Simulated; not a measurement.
# Ca2Si (Fm-3m): phonon inputs changed, part 2 of 3

Which inputs matter for the phonons of Ca2Si (Fm-3m), and which break the run?

DFT LDA, scalar-relativistic, plane waves, PAW.

So far, highest frequency on the path or at a solved wavevector (cm⁻¹): step 3 (the dispersion) 286.

### 5. Test: response accuracy low

The change under test: response accuracy low. The key sets when the response loops end. Against the base run the input also has its own field response in place of the typed tensors.

Input file input.yaml:

```yaml
crystal:
  lattice:
    - [0.0, 3.5012253204, 3.5012253204]
    - [3.5012253204, 0.0, 3.5012253204]
    - [3.5012253204, 3.5012253204, 0.0]
  atoms:
    - { symbol: Ca, position: [0.75, 0.75, 0.75] }
    - { symbol: Ca, position: [0.25, 0.25, 0.25] }
    - { symbol: Si, position: [0.0, 0.0, 0.0] }
kpoints:
  mp_grid: { grid: [8, 8, 8] }
hamiltonian:
  xc: lda
scf:
  occupations: { method: fixed }
output:
  eigenvalues: true
phonons:
  method: dfpt
  dielectric: true
  rigid_motions: translations
  qmesh: [2, 2, 2]
  temperatures: { t_max: 1000, t_step: 50 }
  qpath:
    path:
      - [[0.0, 0.0, 0.0], [0.5, 0.0, 0.5], [0.625, 0.25, 0.625]]
      - [[0.375, 0.375, 0.75], [0.0, 0.0, 0.0], [0.5, 0.5, 0.5], [0.5, 0.25, 0.75], [0.5, 0.0, 0.5]]
    npoints: 10
  response_accuracy: low
```

Started as:

```bash
> dft run input.yaml --threads 4 --pin off --max-ram 7168MiB --backend cpu --events-out ev --progress --plain --runs-dir out
```

Numbers of over 12 decimals in the logs are rounded to 6 here.

What it wrote:

```text
[...]
Crystal: 3 atoms, lattice volume = 85.840 Å³
Basis set: ecut = 420 eV, 1687 PW (Γ), exchange–correlation on 72×72×72 points (8 copies of the dense FFT grid, shifted against one another)
Bands: 16, of which v1, the nominal top of the filled ones, is band 12 counted from 1 (11 counted from 0)
Symmetry: 48 space group operations
k-points: 95 of 512 (irreducible under 4 space group operations, time reversal used)
[...]
SCF iter   1: F=—  HF=-4155.331118 eV  |F-HF|=—  |Δ(HF+E_count)|=         —  Δρ=4.53e-3  dr2=1.32e-2  ethr=1.77e-3  ⟨swp⟩=4.0  Hψ=7226  notcnv=0  defer=86
[...]
SCF iter   7: F=-4155.329494 eV  HF=-4155.329494 eV  |F-HF|=1.55e-11  |Δ(HF+E_count)|=   1.35e-9  Δρ=1.96e-7  dr2=3.07e-11  ethr=1.00e-12  ⟨swp⟩=9.7  Hψ=10539  notcnv=0
SCF 1 converged in 7 iterations: F = -4155.329494 eV  dr2 = 3.07e-11
[...]
Bands: 13, of which v1, the nominal top of the filled ones, is band 12 counted from 1 (11 counted from 0)
k-points: 110
[...]
Eigensolver: Dense (110 Hₖ)
SCF iter   1: F=—  HF=-4155.327401 eV  |F-HF|=—  |Δ(HF+E_count)|=         —  Δρ=5.04e-5  dr2=2.71e-6  ethr=1.00e-1
[...]
SCF iter   3: F=-4155.327401 eV  HF=-4155.327401 eV  |F-HF|=1.94e-8  |Δ(HF+E_count)|=   2.48e-8  Δρ=1.16e-5  dr2=6.61e-8  ethr=1.38e-9
SCF 1 converged in 3 iterations: F = -4155.327401 eV  dr2 = 6.61e-8
[...]
SCF converged after 7 iterations
Free energy (F): -4155.329494 eV
[...]
Internal energy: -4155.329494 eV  (E = F + TS)
E sigma→0 (E₀):  -4155.329494 eV
Fermi energy:    5.471334 eV
[...]
--- Band table (eV; the first three rows and the last of 95) ---
  k-point 0: bands = [... 8 lower, -1.2458, 4.9466, 4.9466, 4.9466, 7.1766, 7.1766, 7.3569, 10.4557]
  k-point 1: bands = [... 8 lower, -1.1484, 4.6118, 5.0005, 5.0005, 7.2298, 7.2298, 7.8934, 9.9239]
  k-point 2: bands = [... 8 lower, -0.8948, 4.0544, 5.1350, 5.1350, 7.3968, 7.3968, 8.6036, 9.5024]
  k-point 94: bands = [... 8 lower, -0.2395, 4.1884, 4.1884, 5.1419, 6.4728, 8.0068, 8.0068, 8.9029]
[...]
ASR residual: 3.125e-5 → 0.000e0 eV/Å²; symmetrization residual: 1.326e-5 eV/Å²
  ASR residual per site (eV/Å²): 3.12e-5 3.12e-5 2.53e-5
  Γ frequencies (cm⁻¹): 0.00 0.00 0.00 195.33 195.33 195.33 228.38 228.38 228.38
  ε∞ (high-frequency dielectric tensor):
       13.739485    -0.000000    -0.000000
       -0.000000    13.739485     0.000000
       -0.000000     0.000000    13.739485
  ε⁰ (static dielectric tensor: ions relaxed, cell fixed):
       21.610946    -0.000000     0.000000
       -0.000000    21.610946     0.000000
        0.000000     0.000000    21.610946
  ε⁰ − ε∞ (ionic part):
        7.871461    -0.000000     0.000000
       -0.000000     7.871461     0.000000
        0.000000     0.000000     7.871461
[...]
Born effective charges Z* (e; rows j = field, columns β = displacement):
    site 0:
         1.92974    0.00000    0.00000
        -0.00000    1.92974   -0.00000
         0.00000   -0.00000    1.92974
    site 1:
         1.92974   -0.00000    0.00000
        -0.00000    1.92974    0.00000
         0.00000    0.00000    1.92974
    site 2:
        -3.85947   -0.00000   -0.00000
         0.00000   -3.85947   -0.00000
        -0.00000    0.00000   -3.85947
  Z* charge neutrality: 1.087e-3 e pre-enforcement
[...]
optical modes at Γ without the LO–TO term, one row a degenerate level:
      ω (cm⁻¹)  modes    IR ((D/Å)²/amu)
        195.33      3             0.0000
        228.38      3            49.5701
  optical modes at Γ + LO–TO along q̂ = [1.0000, 0.0000, 0.0000]:
      ω (cm⁻¹)  modes    IR ((D/Å)²/amu)
        195.33      3             0.0000
        228.38      2            33.0468
        286.42      1            16.5234
  optical modes at Γ + LO–TO along q̂ = [0.0000, 1.0000, 0.0000]:
      ω (cm⁻¹)  modes    IR ((D/Å)²/amu)
        195.33      3             0.0000
        228.38      2            33.0468
        286.42      1            16.5234
  optical modes at Γ + LO–TO along q̂ = [0.0000, 0.0000, 1.0000]:
      ω (cm⁻¹)  modes    IR ((D/Å)²/amu)
        195.33      3             0.0000
        228.38      2            33.0468
        286.42      1            16.5234
--- Phonons (arbitrary-q DFPT): 3 irreducible q on the 2×2×2 mesh ---
[...]
interpolated dispersion: 63 rows × 9 modes
[...]
```

The job ended after 44 s (4 threads of Arm Neoverse V2, shared host; peak memory 0.81 GiB).

This step gave:

```
sum-rule residual before enforcement     : 3.12e-5 eV/Å²
miss of the charge sum rule              : 0.001087 e
estimated error of the dielectric tensor : 0.03968
estimated error of the Born charges      : 0.01356 e
largest Born charge (third of the trace) : -3.860 e
```

Frequencies (cm⁻¹) solved at each irreducible wavevector; negative means imaginary. Frequencies by wavevector, by row:

```csv
q in reciprocal lattice units,star,mode 1,mode 2,mode 3,mode 4,mode 5,mode 6,mode 7,mode 8,mode 9
0 0 0,1,0,0,0,195.3,195.3,195.3,228.4,228.4,228.4
0 0 -0.5,4,115.2,115.2,148.6,167,167,190.8,222.9,222.9,248.6
0 -0.5 -0.5,3,79.3,110.2,110.2,172,172,226.7,226.7,243.2,246.7
```

Without the LO-TO term. Patterns of degenerate modes are one choice out of their space. The modes at Γ (shares of kinetic energy by element, %):

```csv
mode,frequency (cm⁻¹),symmetry,Ca %,Si %
1,0.0,acoustic,74,26
2,0.0,acoustic,74,26
3,0.0,acoustic,74,26
4,195.3,T2g,100,0
5,195.3,T2g,100,0
6,195.3,T2g,100,0
7,228.4,T1u,26,74
8,228.4,T1u,26,74
9,228.4,T1u,26,74
```

With response accuracy low the modes on the same q mesh, paired by rank, move by less than 0.1 cm⁻¹.

The log warns of the k mesh: “the force constants stand on the 8×8×8 k-mesh, whose period is 10.71 times the interband length at k = (0.0000, -0.5000, -0.5000), direct gap 0.401 eV, under 14: take them and everything formed from them as unconverged”.

### 6. Test: first element's mass doubled

The change under test: first element's mass doubled. Force constants stay, and frequencies scale with the masses. Against the base run the input also has no typed dielectric and Born tensors.

Changes to input.yaml since step 5:

```diff
@@ -19,4 +19,2 @@
   method: dfpt
-  dielectric: true
-  rigid_motions: translations
   qmesh: [2, 2, 2]
@@ -28,2 +26,2 @@
     npoints: 10
-  response_accuracy: low
+  masses: [{ species: Ca, mass: 80.156 }]
```

What it wrote:

```text
[...]
Crystal: 3 atoms, lattice volume = 85.840 Å³
Basis set: ecut = 420 eV, 1687 PW (Γ), exchange–correlation on 72×72×72 points (8 copies of the dense FFT grid, shifted against one another)
Bands: 16, of which v1, the nominal top of the filled ones, is band 12 counted from 1 (11 counted from 0)
Symmetry: 48 space group operations
k-points: 29 of 512
[...]
SCF iter   1: F=—  HF=-4155.331123 eV  |F-HF|=—  |Δ(HF+E_count)|=         —  Δρ=4.53e-3  dr2=1.32e-2  ethr=1.77e-3  ⟨swp⟩=4.0  Hψ=2206  notcnv=0  defer=26
[...]
SCF iter   8: F=-4155.329494 eV  HF=-4155.329494 eV  |F-HF|=0.00e0  |Δ(HF+E_count)|=  7.28e-12  Δρ=1.92e-8  dr2=1.85e-13  ethr=1.00e-12  ⟨swp⟩=8.8  Hψ=2876  notcnv=0
SCF 1 converged in 8 iterations: F = -4155.329494 eV  dr2 = 1.85e-13
[...]
k-points: 59 of 512 (irreducible under 8 space group operations, time reversal used)
[...]
iter 1 solved again at ethr=3.05e-7 eV; its pass at ethr=3.10e-3 eV (dr2=7.32e-5 eV) is discarded
SCF iter   1: F=—  HF=-4155.329495 eV  |F-HF|=—  |Δ(HF+E_count)|=         —  Δρ=3.63e-7  dr2=1.23e-10  ethr=3.05e-7  ⟨swp⟩=3.0  Hψ=6847  notcnv=0  defer=113
eigensolver tolerance schedule: the retry pair's looser diagonalisation over-reported the residual by 597271.86 of it (diagonalisation noise at an unbounded share of the residual, at the tolerance the schedule requests for it); recorded, not acted on — ethr = c·dr2/N_el stays at c = 1.0e-1
[...]
SCF iter   2: F=—  HF=-4155.329494 eV  |F-HF|=—  |Δ(HF+E_count)|=   4.62e-7  Δρ=2.46e-7  dr2=1.01e-10  ethr=1.00e-12  ⟨swp⟩=4.0  Hψ=2489  notcnv=0  defer=69
SCF iter   3: F=-4155.329494 eV  HF=-4155.329494 eV  |F-HF|=1.09e-11  |Δ(HF+E_count)|=  2.82e-11  Δρ=1.33e-7  dr2=1.97e-11  ethr=1.00e-12  ⟨swp⟩=6.2  Hψ=4222  notcnv=0
SCF 2 converged in 3 iterations: F = -4155.329494 eV  dr2 = 1.97e-11
[...]
Bands: 13, of which v1, the nominal top of the filled ones, is band 12 counted from 1 (11 counted from 0)
k-points: 110
[...]
Eigensolver: Dense (110 Hₖ)
SCF iter   1: F=—  HF=-4155.327438 eV  |F-HF|=—  |Δ(HF+E_count)|=         —  Δρ=4.94e-5  dr2=2.72e-6  ethr=1.00e-1
[...]
SCF iter   3: F=-4155.327438 eV  HF=-4155.327438 eV  |F-HF|=1.48e-8  |Δ(HF+E_count)|=   1.43e-8  Δρ=1.13e-5  dr2=6.55e-8  ethr=1.37e-9
SCF 1 converged in 3 iterations: F = -4155.327438 eV  dr2 = 6.55e-8
[...]
SCF converged after 8 iterations
Free energy (F): -4155.329494 eV
[...]
Internal energy: -4155.329494 eV  (E = F + TS)
E sigma→0 (E₀):  -4155.329494 eV
Fermi energy:    5.471336 eV
[...]
--- Band table (eV; the first three rows and the last of 29) ---
  k-point 0: bands = [... 8 lower, -1.2458, 4.9466, 4.9466, 4.9466, 7.1766, 7.1766, 7.3569, 10.4557]
  k-point 1: bands = [... 8 lower, -1.1484, 4.6118, 5.0005, 5.0005, 7.2298, 7.2298, 7.8934, 9.9239]
  k-point 2: bands = [... 8 lower, -0.8948, 4.0545, 5.1350, 5.1350, 7.3968, 7.3968, 8.6036, 9.5024]
  k-point 28: bands = [... 8 lower, -0.2395, 4.1884, 4.1884, 5.1419, 6.4728, 8.0068, 8.0068, 8.9029]
[...]
ASR residual: 2.274e-5 → 0.000e0 eV/Å²; symmetrization residual: 3.390e-6 eV/Å²
  ASR residual per site (eV/Å²): 2.27e-5 2.27e-5 4.91e-6
  Γ frequencies (cm⁻¹): 0.00 0.00 0.00 138.12 138.12 138.12 213.05 213.05 213.05
  Unit cell's response to a homogeneous field: 3 representative field directions (Σ response iterations 15)
  ε∞ (high-frequency dielectric tensor):
       13.739458     0.000000     0.000000
        0.000000    13.739458     0.000000
        0.000000     0.000000    13.739458
  ε⁰ (static dielectric tensor): not given — the deck does not say what the cell's rigid motions are, and on a molecule in a box or a wire the rigid rotations would enter the sum over the modes at Γ. For a crystal or a slab, whose only rigid motions are the translations, set phonons.rigid_motions: translations.
  Born effective charges Z* (e; rows j = field, columns β = displacement):
    site 0:
         1.92976    0.00000    0.00000
         0.00000    1.92976   -0.00000
         0.00000   -0.00000    1.92976
    site 1:
         1.92976    0.00000    0.00000
        -0.00000    1.92976    0.00000
         0.00000    0.00000    1.92976
    site 2:
        -3.85951   -0.00000   -0.00000
         0.00000   -3.85951   -0.00000
        -0.00000   -0.00000   -3.85951
  Z* charge neutrality: 1.035e-3 e pre-enforcement
  solved inside a basis spanned on the 8×8×8 k-mesh, on 10×10×10 k-points transformed towards the longest dipole: ε∞ is read to err by 4.0e-2, Z* by 1.4e-2 e; Z* is corrected for what the basis lacks
  optical modes at Γ without the LO–TO term, one row a degenerate level:
      ω (cm⁻¹)  modes    IR ((D/Å)²/amu)
        138.12      3             0.0000
        213.05      3            43.1401
  optical modes at Γ + LO–TO along q̂ = [1.0000, 0.0000, 0.0000]:
      ω (cm⁻¹)  modes    IR ((D/Å)²/amu)
        138.12      3             0.0000
        213.05      2            28.7601
        267.20      1            14.3800
  optical modes at Γ + LO–TO along q̂ = [0.0000, 1.0000, 0.0000]:
      ω (cm⁻¹)  modes    IR ((D/Å)²/amu)
        138.12      3             0.0000
        213.05      2            28.7601
        267.20      1            14.3800
  optical modes at Γ + LO–TO along q̂ = [0.0000, 0.0000, 1.0000]:
      ω (cm⁻¹)  modes    IR ((D/Å)²/amu)
        138.12      3             0.0000
        213.05      2            28.7601
        267.20      1            14.3800
--- Phonons (arbitrary-q DFPT): 3 irreducible q on the 2×2×2 mesh ---
[...]
interpolated dispersion: 63 rows × 9 modes
[...]
```

Wall time 40 s (4 threads); peak memory 0.79 GiB.

Numbers from this step:

- sum-rule residual before enforcement: 2.27e-5 eV/Å²
- miss of the charge sum rule: 0.001035 e
- estimated error of the dielectric tensor: 0.03959
- estimated error of the Born charges: 0.01353 e
- highest frequency on the path or at a solved wavevector: 267.2 cm⁻¹
- mean frequency: 145.2 cm⁻¹
- Debye temperature (second moment): 293 K
- logarithmic mean frequency: 131.6 cm⁻¹
- highest optical mode at the zone centre (no LO-TO term): 213.1 cm⁻¹
- lowest optical zone-centre mode: 138.1 cm⁻¹
- top of the zone-centre spectrum with the field: 267.2 cm⁻¹
- lowest mode on the q mesh (acoustic modes at Γ apart): 56.11 cm⁻¹
- zero-point energy per atom: 27.01 meV
- heat capacity at 300 K: 23.80 J/(mol atoms K)
- vibrational entropy at 300 K: 37.00 J/(mol atoms K)
- edges of the widest gap between branches, on path and mesh: 172, 207.9 cm⁻¹

Frequencies (cm⁻¹) solved at each irreducible wavevector; negative means imaginary. Frequencies by wavevector, by row:

```csv
q in reciprocal lattice units,star,mode 1,mode 2,mode 3,mode 4,mode 5,mode 6,mode 7,mode 8,mode 9
0 0 0,1,0,0,0,138.1,138.1,138.1,213.1,213.1,213.1
0 0 -0.5,4,87.3,87.3,105.1,118.1,118.1,134.9,207.9,207.9,248.6
0 -0.5 -0.5,3,56.1,77.9,77.9,129.1,129.1,172,213.6,213.6,246.7
```

With first element's mass doubled the modes on the same q mesh, paired by rank, move by up to 57.2 cm⁻¹.

(Part 2 of 3 ends here.)

[Logs are printed without paths, hosts, clocks, repeated set-up lines and the standing remarks that a program may print on its own settings, such as how far it seeks lower states.]

[Hosts, paths, dates, database ids (printed as entryN), source tags and the programs' standing remarks are cut or masked in the printed files.]
